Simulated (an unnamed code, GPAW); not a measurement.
# WS2 (model structure): second-harmonic generation and kin

Wanted: χ(2) of WS2 (model structure) below and across the gap. The cell was made here by substitution or stacking, whether or not such a phase is known. The cell is first relaxed with the unnamed code.

Program: GPAW 26.7.0. Level of theory: DFT, PBE, plane-wave PAW (GPAW data sets), scalar-relativistic, independent-particle second-harmonic generation. Results are calculated unless marked as measured.

This is a report of a sequence of runs, with most program output left out.

## (1) Set-up

The cell holds 3 atoms: 1 W and 2 S. Cell: a = 3.223 Å, b = 3.223 Å, c = 30.084 Å, α = 90.0°, β = 90.0°, γ = 60.0°. All Mo replaced by W in a single layer of MoS2. Vacuum lies along c. The height across the vacuum is the one that the program set for its solve, not the one typed.

## (2) Relaxation

The structure was built or cut out here, so it is relaxed before any spectrum is computed.

This step: DFT, PBE, plane-wave PAW, default files, scalar-relativistic, relaxation (unnamed code).

Input file input.yaml:

```yaml
crystal:
  lattice:
    - [3.22250549, 0.0, 0.0]
    - [1.61125275, 2.79077163, 0.0]
    - [0.0, 0.0, 19.08115]
  atoms:
    - { symbol: W, position: [0.66666667, 0.66666667, 0.50016434] }
    - { symbol: S, position: [0.0, 0.0, 0.41766492] }
    - { symbol: S, position: [0.0, 0.0, 0.58233508] }
  periodic: [true, true, false]
kpoints:
  mp_grid: { grid: [8, 8, 1] }
scf:
  occupations: { method: fermi_dirac, width: 0.05 }
hamiltonian:
  xc: pbe
output:
  forces: true
  stress: true
relax:
  f_tol: 0.02
  max_steps: 50
  cell: {}
```

Started as:

```
> dft run input.yaml --threads 1 --pin off --max-ram 4096MiB --backend cpu --events-out ev --progress --plain --runs-dir out
```

The job ended after 16 s (1 thread of Arm Neoverse V2, shared host; peak memory 0.41 GiB).

With the open boundary the program solves in a cell lengthened to 30.1 Å along the normal; volumes below are of that cell.

Relaxation path:

| step | energy less that of the first step (eV) | largest force component (eV/Å) | volume (Å³) |
| --- | --- | --- | --- |
| 1 | 0.0000 | 0.2759 | 270.56 |
| 2 | -0.0135 | 0.0406 | 262.85 |
| 3 | -0.0146 | 0.0178 | 264.85 |
| 4* | -0.0144 | 0.0179 | 264.85 |

Relaxation steps marked * repeat the geometry before them on a plane-wave basis chosen anew for their cell, so energy and pressure can jump there.

Forces are held to the 6 operations that the run works with; a distortion that breaks them can't arise in this run.

| cell as run | before | after | change |
| --- | --- | --- | --- |
| a (Å) | 3.223 | 3.188 | -1.1 % |
| b (Å) | 3.223 | 3.188 | -1.1 % |

The relaxed structure:

```
W S
1.0
     3.18833    0.00000    0.00000
     1.59416    2.76117    0.00000
     0.00000    0.00000   30.08419
W S
1 2
Direct
  0.66667 0.66667 0.31716
  0.00000 0.00000 0.26498
  0.00000 0.00000 0.36935
```

The relaxation ends with a largest force component of 0.018 eV/Å.

## (3) Ground state

First the ground state: is it a metal or has it a gap?

This step: DFT, PBE, plane-wave PAW (GPAW data sets), scalar-relativistic, ground state (GPAW 26.7.0).

The cell differs from the one that the last finished run ended in (c 30.084 → 19.081 Å).

Input file gs.py:

```python
from ase import Atoms
from ase.dft.bandgap import bandgap
from gpaw import GPAW, PW, FermiDirac

atoms = Atoms(['W', 'S', 'S'],
              cell=[[3.18832528, 0.00000000, 0.00000000],
                    [1.59416264, 2.76117068, 0.00000000],
                    [0.00000000, 0.00000000, 19.08115000]],
              scaled_positions=[[0.66666667, 0.66666667, 0.50000035],
                                [1.00000000, 1.00000000, 0.41772257],
                                [1.00000000, 1.00000000, 0.58227743]],
              pbc=[True, True, False])
atoms.calc = GPAW(mode=PW(400), xc='PBE', kpts={'size': (8, 8, 1), 'gamma': True},
                  occupations=FermiDirac(0.05), maxiter=150, txt='gs.txt')
print('energy (eV)', atoms.get_potential_energy())
print('Fermi level (eV)', atoms.calc.get_fermi_level())
print('valence electrons', atoms.calc.get_number_of_electrons())
print('gap (eV)', bandgap(atoms.calc, output=None)[0])
print('direct gap (eV)', bandgap(atoms.calc, direct=True, output=None)[0])
atoms.calc.write('gs.gpw')
```

Started as:

```
> OMP_NUM_THREADS=1 python gs.py
```

Numbers from this step:

| Property | Result |
| --- | --- |
| energy | -22.23 eV |
| Fermi energy | -0.3461 eV |
| gap on the k-mesh | 2.095 eV |
| direct gap on the mesh | 2.248 eV |
| electrons | 26 |

There is a gap, 2.10 eV on this mesh (points off the mesh can give less).

## (4) Momentum matrix elements

Second-order sums need momentum matrix elements between all pairs of bands on a mesh that isn't folded by the point group.

This step: DFT, PBE, plane-wave PAW (GPAW data sets), scalar-relativistic, bands at fixed density, momentum matrix elements (GPAW 26.7.0).

Input file nlo.py:

```python
from ase.dft.bandgap import bandgap
from gpaw import GPAW, FermiDirac
from gpaw.nlopt.matrixel import make_nlodata

calc = GPAW('gs.gpw').fixed_density(kpts={'size': (24, 24, 1), 'gamma': True}, nbands=32, convergence={'bands': 26},
                                    occupations=FermiDirac(0.001), symmetry={'point_group': False, 'time_reversal': True}, txt='nlo.txt')
print('gap (eV)', bandgap(calc, output=None)[0])
print('direct gap (eV)', bandgap(calc, direct=True, output=None)[0])
calc.write('nlo.gpw', mode='all')
make_nlodata('nlo.gpw', ni=0, nf=26).write('mml.npz')
```

Started as:

```
> OMP_NUM_THREADS=1 python nlo.py
```

Read-outs, printed or worked out from the files:

```
direct gap on the mesh : 1.801 eV
```

## (5) Second-harmonic generation

χ(2) couples two photons to one and vanishes in a crystal with a centre of inversion.

This step: DFT, PBE, plane-wave PAW (GPAW data sets), scalar-relativistic, independent-particle second-harmonic generation (GPAW 26.7.0).

Input file shg.py:

```python
import numpy as np
from gpaw.mpi import world
from gpaw.nlopt.basic import NLOData
from gpaw.nlopt.shg import get_shg

nlodata = NLOData.load('mml.npz', comm=world)
w = np.linspace(0.05, 6, 121)
for pol in ['xxy', 'xxz', 'zxx', 'zzz']:
    x = get_shg(nlodata, freqs=w, eta=0.05, pol=pol, eshift=0.5, gauge='lg', out_name=f'shg_{pol}.npy')
    np.savetxt(f'shg_{pol}.txt', np.c_[w, x[1].real * 1e12, x[1].imag * 1e12], fmt='%.5g', header='eV, Re and Im chi(2) in pm/V')
```

Started as:

```
> OMP_NUM_THREADS=1 python shg.py
```

This step gave:

```
largest chi(2) component at low energy : 59.48 nm pm/V
largest chi(2) at a resonance          : 551.5 nm pm/V
```

|χ(2)(−2ω;ω,ω)| against pump photon energy; values in nm pm/V:

| pump photon energy (eV) | xxy | xxz | zxx | zzz |
| --- | --- | --- | --- | --- |
| 0.25 | 62.0 | 4.0e-4 | 7.8e-4 | 7.4e-4 |
| 0.50 | 70.9 | 4.0e-4 | 8.3e-4 | 7.6e-4 |
| 0.75 | 91.7 | 4.0e-4 | 9.3e-4 | 8.0e-4 |
| 1.00 | 150 | 4.2e-4 | 0.00118 | 8.6e-4 |
| 1.25 | 273 | 0.00152 | 0.00178 | 9.4e-4 |
| 1.50 | 228 | 0.00576 | 0.00119 | 9.2e-4 |
| 1.75 | 375 | 0.0127 | 0.00299 | 0.00165 |
| 2.00 | 170 | 0.0150 | 0.00440 | 0.00154 |
| 2.25 | 499 | 0.0126 | 0.0139 | 0.00375 |
| 2.50 | 445 | 0.00682 | 0.0157 | 0.00512 |
| 2.75 | 279 | 0.0105 | 0.0215 | 0.00380 |
| 3.00 | 190 | 0.00536 | 0.0210 | 0.00900 |
| 3.25 | 303 | 0.00312 | 0.106 | 0.00844 |
| 3.50 | 514 | 0.00398 | 0.0396 | 0.00576 |
| 3.75 | 212 | 0.00629 | 0.0195 | 0.00866 |
| 4.00 | 268 | 0.00732 | 0.0177 | 0.00721 |
| 4.25 | 177 | 0.00902 | 0.0217 | 0.00379 |
| 4.50 | 176 | 0.00891 | 0.0381 | 0.00480 |
| 4.75 | 136 | 0.00515 | 0.00863 | 0.0168 |
| 5.00 | 181 | 0.00163 | 0.0111 | 0.00453 |
| 5.25 | 100 | 0.00615 | 0.00714 | 0.00582 |
| 5.50 | 71.5 | 0.00574 | 0.00450 | 0.00260 |
| 5.75 | 37.5 | 0.0113 | 0.00791 | 0.0123 |
| 6.00 | 36.2 | 0.00234 | 0.00357 | 0.00491 |

## (6) Outcome

| Quantity | Value |
| --- | --- |
| largest chi(2) component at low energy (second-harmonic generation, xxy, scissors 0.5 eV) | 59.5 nm pm/V |

The largest component at low energy is 59.5 nm pm/V with a scissors shift of 0.5 eV; the highest resonance of the components run reaches 552 nm pm/V on the program's fine grid, a height that hangs on mesh and broadening. Heights and fine structure depend on the k-mesh and the broadening typed. These are independent-particle sums without local fields or excitons; the scissors shift is typed, and χ(2) falls as the gap grows. The scripts print values over the cell's volume; the tables give them times the cell height, 1.91 nm. Spin-orbit coupling is left out although heavy atoms are present. Besides steps told in other documents, this task had 1 step that the program refused or didn't finish and 2 runs with a known fault of program or setting; those not told in a step above aren't shown.

[Machine, clock and banner lines and Python warnings are left out of the logs.]

[Logs are printed without paths, hosts, clocks, repeated set-up lines and the standing remarks that a program may print on its own settings, such as how far it seeks lower states.]

[Hosts, paths, dates, database ids (printed as entryN), source tags and the programs' standing remarks are cut or masked in the printed files.]
